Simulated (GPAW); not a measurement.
**Dielectric function and optical constants of AgI**

Aim: the dielectric function of AgI, and the optical constants that follow from it. The cell comes from an older database entry, whose edges can differ from later determinations, mostly by under a per cent.

Method: DFT, PBE, plane-wave PAW (GPAW data sets), scalar-relativistic, RPA, optical limit, in GPAW 26.7.0.

This is a report of a sequence of runs, with most program output left out.

The database entry behind the starting cell differs from later determinations by our own check (about 0.3 % short), so it need not match the best structure at ambient conditions.

## (1) The structure

Symmetry: F-43m, No. 216, cubic system. The conventional cell has a = 6.473 Å, b = 6.473 Å, c = 6.473 Å, α = 90.00°, β = 90.00°, γ = 90.00°. I has 4 Ag at 2.80 Å nearest. Ag has 4 I at 2.80 Å nearest. Farther neighbours and most contacts between anions are not listed.

## (2) Ground state

The self-consistent density comes first; it also tells whether there is a gap, which decides the occupations and the need for a Drude term.

This step: DFT, PBE, plane-wave PAW (GPAW data sets), scalar-relativistic, ground state (GPAW 26.7.0).

Input file gs.py:

```python
from ase import Atoms
from ase.dft.bandgap import bandgap
from gpaw import GPAW, PW, FermiDirac

atoms = Atoms(['I', 'Ag'],
              cell=[[0.000000000000, 3.236500000000, 3.236500000000],
                    [3.236500000000, 0.000000000000, 3.236500000000],
                    [3.236500000000, 3.236500000000, 0.000000000000]],
              scaled_positions=[[0.750000000000, 0.750000000000, 0.750000000000],
                                [0.000000000000, 0.000000000000, 0.000000000000]],
              pbc=[True, True, True])
atoms.calc = GPAW(mode=PW(500), xc='PBE', kpts={'size': (6, 6, 6), 'gamma': True},
                  occupations=FermiDirac(0.05), maxiter=150, txt='gs.txt')
print('energy (eV)', atoms.get_potential_energy())
print('Fermi level (eV)', atoms.calc.get_fermi_level())
print('valence electrons', atoms.calc.get_number_of_electrons())
print('gap (eV)', bandgap(atoms.calc, output=None)[0])
print('direct gap (eV)', bandgap(atoms.calc, direct=True, output=None)[0])
atoms.calc.write('gs.gpw')
```

Run with:

```console
OMP_NUM_THREADS=1 python gs.py
```

Run time: 6.8 s. Hardware: 1 thread of Arm Neoverse V2, shared host; peak memory 0.15 GiB.

This step gave:

* energy: -4.848 eV
* Fermi energy: 3.856 eV
* gap on the k-mesh: 1.337 eV
* direct gap on the mesh: 1.337 eV
* electrons: 24

There is a gap, 1.34 eV on this mesh (points off the mesh can give less), so no carriers' term is needed.

## (3) Bands for the response

The response needs many more empty bands than the density does.

This step: DFT, PBE, plane-wave PAW (GPAW data sets), scalar-relativistic, bands at fixed density (GPAW 26.7.0).

Input file nscf.py:

```python
from ase.dft.bandgap import bandgap
from gpaw import GPAW, FermiDirac

calc = GPAW('gs.gpw').fixed_density(kpts={'size': (9, 9, 9), 'gamma': True}, nbands=52, convergence={'bands': 46},
                                    occupations=FermiDirac(0.001), txt='nscf.txt')
print('gap (eV)', bandgap(calc, output=None)[0])
print('direct gap (eV)', bandgap(calc, direct=True, output=None)[0])
print('top band over the Fermi level (eV)', min(calc.get_eigenvalues(kpt=k)[45] for k in range(len(calc.get_ibz_k_points()))) - calc.get_fermi_level())
calc.write('full.gpw', mode='all')
```

Run with:

```console
OMP_NUM_THREADS=1 python nscf.py
```

It took 59 s on 1 thread; peak memory 0.21 GiB.

## (4) Dielectric function, RPA

Transitions between filled and empty bands, summed over the zone, give the optical response, so mesh, band count and broadening shape it.

The induced potential is part of this response.

This step: DFT, PBE, plane-wave PAW (GPAW data sets), scalar-relativistic, RPA, optical limit (GPAW 26.7.0).

Input file df.py:

```python
from gpaw.response.df import DielectricFunction

df = DielectricFunction('full.gpw', frequencies={'type': 'nonlinear', 'domega0': 0.03, 'omega2': 8},
                        ecut=60,
                        eta=0.1,
                        nbands=46,
                        txt='df.txt')
for direction in ['x']:
    df.get_dielectric_function(xc='RPA', direction=direction, filename=f'df_{direction}.csv')
```

Run with:

```console
OMP_NUM_THREADS=1 python df.py
```

It took 9.8 s on 1 thread; peak memory 0.33 GiB.

Read-outs, printed or worked out from the files:

| Quantity | Value |
| --- | --- |
| electronic dielectric constant ε∞, mean over x, y and z (by symmetry where fewer were run) | 5.042 |
| main peak of Im epsilon, first axis | 5.519 eV |

Some rows of df_x.csv (energy; Re and Im without local fields; Re and Im with them):

```text
0.000000, 5.637783, -0.000000, 5.041466, 0.000000
0.555532, 5.739608, 0.040256, 5.139125, 0.038807
1.143969, 6.278668, 0.275154, 5.668403, 0.276099
1.768324, 6.820759, 0.658441, 6.169067, 0.655941
2.431988, 6.464685, 1.203934, 5.718970, 1.207750
3.138794, 7.219062, 2.794570, 6.362990, 2.710363
3.893091, 5.398125, 4.422668, 4.511710, 4.324524
4.699832, 6.378865, 4.571100, 4.938077, 4.103337
5.564682, 2.681751, 8.444264, 2.287268, 6.924898
6.494155, 3.913117, 7.755672, 2.827108, 4.374933
7.495775, -1.368846, 5.406333, -0.017720, 4.189184
8.578281, -1.907737, 2.845951, -1.072154, 3.157734
9.751884, -1.322861, 2.231022, -0.478693, 2.341877
11.028587, -0.731570, 1.230748, -0.423553, 1.346585
12.422601, -0.156259, 0.882663, 0.015132, 0.863164
13.950874, 0.222260, 0.845816, 0.368151, 0.729979
15.633783, 0.028357, 0.724259, 0.291881, 0.740705
17.496047, 0.216835, 0.498853, 0.401704, 0.583129
19.567954, 0.320795, 0.349666, 0.465756, 0.487236
```

The Im ε, E ∥ x has structure finer than the step of the table below, so its rows give means over 1 eV, whole bins alone (the curve runs from 0 to 21.9 eV). Peaks (eV: height): 1.9: 2.28, 3.3: 3.72, 3.8: 4.76, 4.7: 4.10, 5.5: 7.12, 6.9: 5.67, 8.0: 4.52.

Values under the direct gap are tails of Lorentzian lines. Table of Im ε, E ∥ x by photon energy; means over each step:

| photon energy (eV) | Im ε, E ∥ x |
| --- | --- |
| 1 | 0.298 |
| 2 | 1.10 |
| 3 | 2.28 |
| 4 | 3.29 |
| 5 | 4.11 |
| 6 | 4.76 |
| 7 | 4.86 |
| 8 | 3.88 |
| 9 | 2.24 |
| 10 | 1.97 |
| 11 | 1.51 |
| 12 | 0.986 |
| 13 | 0.777 |
| 14 | 0.714 |
| 15 | 0.870 |
| 16 | 0.692 |
| 17 | 0.674 |
| 18 | 0.530 |
| 19 | 0.454 |
| 20 | 0.439 |
| 21 | 0.398 |

Re ε, E ∥ x against photon energy:

| photon energy (eV) | Re ε, E ∥ x |
| --- | --- |
| 0 | 5.04 |
| 1 | 5.45 |
| 2 | 5.00 |
| 3 | 6.09 |
| 4 | 3.95 |
| 5 | 4.31 |
| 6 | 2.01 |
| 7 | 0.410 |
| 8 | -0.0380 |
| 9 | -0.732 |
| 10 | -0.213 |
| 11 | -0.442 |
| 12 | -0.0254 |
| 13 | 0.155 |
| 14 | 0.369 |
| 15 | 0.564 |
| 16 | 0.382 |
| 17 | 0.335 |
| 18 | 0.349 |
| 19 | 0.600 |
| 20 | 0.532 |
| 21 | 0.573 |

Table of refractive index n and extinction k by photon energy:

| photon energy (eV) | n | k |
| --- | --- | --- |
| 0 | 2.25 | 0 |
| 1 | 2.33 | 0.0287 |
| 2 | 2.28 | 0.437 |
| 3 | 2.49 | 0.344 |
| 4 | 2.21 | 0.966 |
| 5 | 2.21 | 0.762 |
| 6 | 1.89 | 1.25 |
| 7 | 1.71 | 1.59 |
| 8 | 1.50 | 1.51 |
| 9 | 0.819 | 1.18 |
| 10 | 0.895 | 1.01 |
| 11 | 0.718 | 0.978 |
| 12 | 0.740 | 0.756 |
| 13 | 0.683 | 0.558 |
| 14 | 0.768 | 0.470 |
| 15 | 0.906 | 0.506 |
| 16 | 0.757 | 0.437 |
| 17 | 0.756 | 0.488 |
| 18 | 0.709 | 0.392 |
| 19 | 0.818 | 0.263 |
| 20 | 0.777 | 0.268 |
| 21 | 0.796 | 0.246 |

The reflectivity at normal incidence, E ∥ x has structure finer than the step of the table below, so its rows give means over 0.5 eV, whole bins alone (the curve runs from 0 to 21.9 eV). Peaks (eV: height): 5.56: 30.9, 7.04: 30.8, 7.50: 28.5, 8.15: 33.3, 8.64: 34.4, 9.82: 27.5, 10.95: 26.8.

Table of reflectivity at normal incidence, E ∥ x by photon energy; means over each step:

photon energy (eV), reflectivity at normal incidence, E ∥ x (%) and a bar:
```
      0.5       15.0 ############
      1.0       16.1 ##############
      1.5       16.4 ##############
      2.0       17.4 ###############
      2.5       17.5 ###############
      3.0       19.6 #################
      3.5       19.6 #################
      4.0       20.5 ##################
      4.5       18.0 ################
      5.0       20.2 ##################
      5.5       27.4 #########################
      6.0       23.0 #####################
      6.5       22.6 ####################
      7.0       27.8 ##########################
      7.5       25.7 #######################
      8.0       29.3 ###########################
      8.5       31.9 ##############################
      9.0       28.5 ##########################
      9.5       20.4 ##################
     10.0       23.5 #####################
     10.5       21.7 ###################
     11.0       24.7 ######################
     11.5       23.0 #####################
     12.0       18.5 ################
     12.5       15.6 #############
     13.0       12.5 ##########
     13.5        9.2 ######
     14.0        8.0 #####
     14.5        5.6 ###
     15.0        7.0 ####
     15.5       10.0 #######
     16.0        7.6 #####
     16.5        6.4 ###
     17.0        8.1 #####
     17.5        6.8 ####
     18.0        7.2 ####
     18.5        5.3 ##
     19.0        3.2 
     19.5        4.7 ##
     20.0        3.8 #
     20.5        3.6 #
     21.0        3.0 
     21.5        3.1
```

The loss function −Im 1/ε at q → 0, E ∥ x has structure finer than the step of the table below, so its rows give means over 1 eV, whole bins alone (the curve runs from 0 to 21.9 eV). Peaks (eV: height): 9.2: 0.561, 13.1: 1.28, 15.7: 1.17, 17.2: 1.26, 18.0: 1.33, 19.6: 1.07.

Values under the direct gap are tails of Lorentzian lines. Loss function −Im 1/ε at q → 0, E ∥ x against energy loss; means over each step:

| energy loss (eV) | loss function −Im 1/ε at q → 0, E ∥ x |
| --- | --- |
| 1 | 0.00991 |
| 2 | 0.0334 |
| 3 | 0.0599 |
| 4 | 0.104 |
| 5 | 0.0978 |
| 6 | 0.175 |
| 7 | 0.194 |
| 8 | 0.254 |
| 9 | 0.434 |
| 10 | 0.508 |
| 11 | 0.645 |
| 12 | 1.01 |
| 13 | 1.19 |
| 14 | 1.07 |
| 15 | 0.849 |
| 16 | 1.09 |
| 17 | 1.10 |
| 18 | 1.22 |
| 19 | 0.897 |
| 20 | 0.944 |
| 21 | 0.816 |

From ε follow the optical constants at some laser and lamp lines:

| wavelength (nm) | n | k | R (%) | 1/α |
| --- | --- | --- | --- | --- |
| 1550 | 2.29 | 0.016 | 15.4 | 7.9 µm |
| 1064 | 2.39 | 0.067 | 16.8 | 1.3 µm |
| 800 | 2.33 | 0.082 | 16.0 | 781 nm |
| 405 | 2.57 | 0.409 | 20.3 | 79 nm |
| 308 | 2.15 | 0.968 | 20.8 | 25 nm |
| 248 | 2.21 | 0.763 | 18.8 | 26 nm |
| 193 | 1.92 | 1.043 | 20.1 | 15 nm |

Below the direct gap, k and the depth come from the tails of the Lorentzian lines, not from transitions.

Rows near the edge hang on the gap, which this functional as a rule makes too small, and phonon-assisted absorption is left out.

## (5) Summary of results

| Property | Result |
| --- | --- |
| electronic dielectric constant ε∞, mean over x, y and z (by symmetry where fewer were run) (RPA) | 5.04 |
| main peak of Im epsilon, first axis | 5.52 eV |

In words: At this level (PBE, RPA) AgI has ε∞ = 5.04 and n = 2.29 at 1550 nm, and Im ε peaks at 5.5 eV. On the mesh the gap is 1.34 eV and the least direct gap 1.34 eV. Local fields change the static value along x from 5.64 to 5.04 (-11 %). Distinct maxima of Im ε, read by a parabola through the highest points, lie at 3.82 eV (4.8), 5.52 eV (7.1), 6.94 eV (5.7) and 8.00 eV (4.5). Excitons and phonon-assisted transitions are missing; PBE gaps are as a rule too small, which pulls the onset down and ε∞ up. Spin-orbit coupling is left out although heavy atoms are present. The sum runs over mesh points, so small or evenly spaced maxima can still be ripples of the mesh. In this version of GPAW the matrix elements of the optical limit are incomplete, which can lower ε − 1 by up to a tenth where first-row anions or d states rule, and shift it by more in d metals.

[Machine, clock and banner lines and Python warnings are left out of the logs.]

[Logs are printed without paths, hosts, clocks, repeated set-up lines and the standing remarks that a program may print on its own settings, such as how far it seeks lower states.]

[Hosts, paths, dates, database ids (printed as entryN), source tags and the programs' standing remarks are cut or masked in the printed files.]
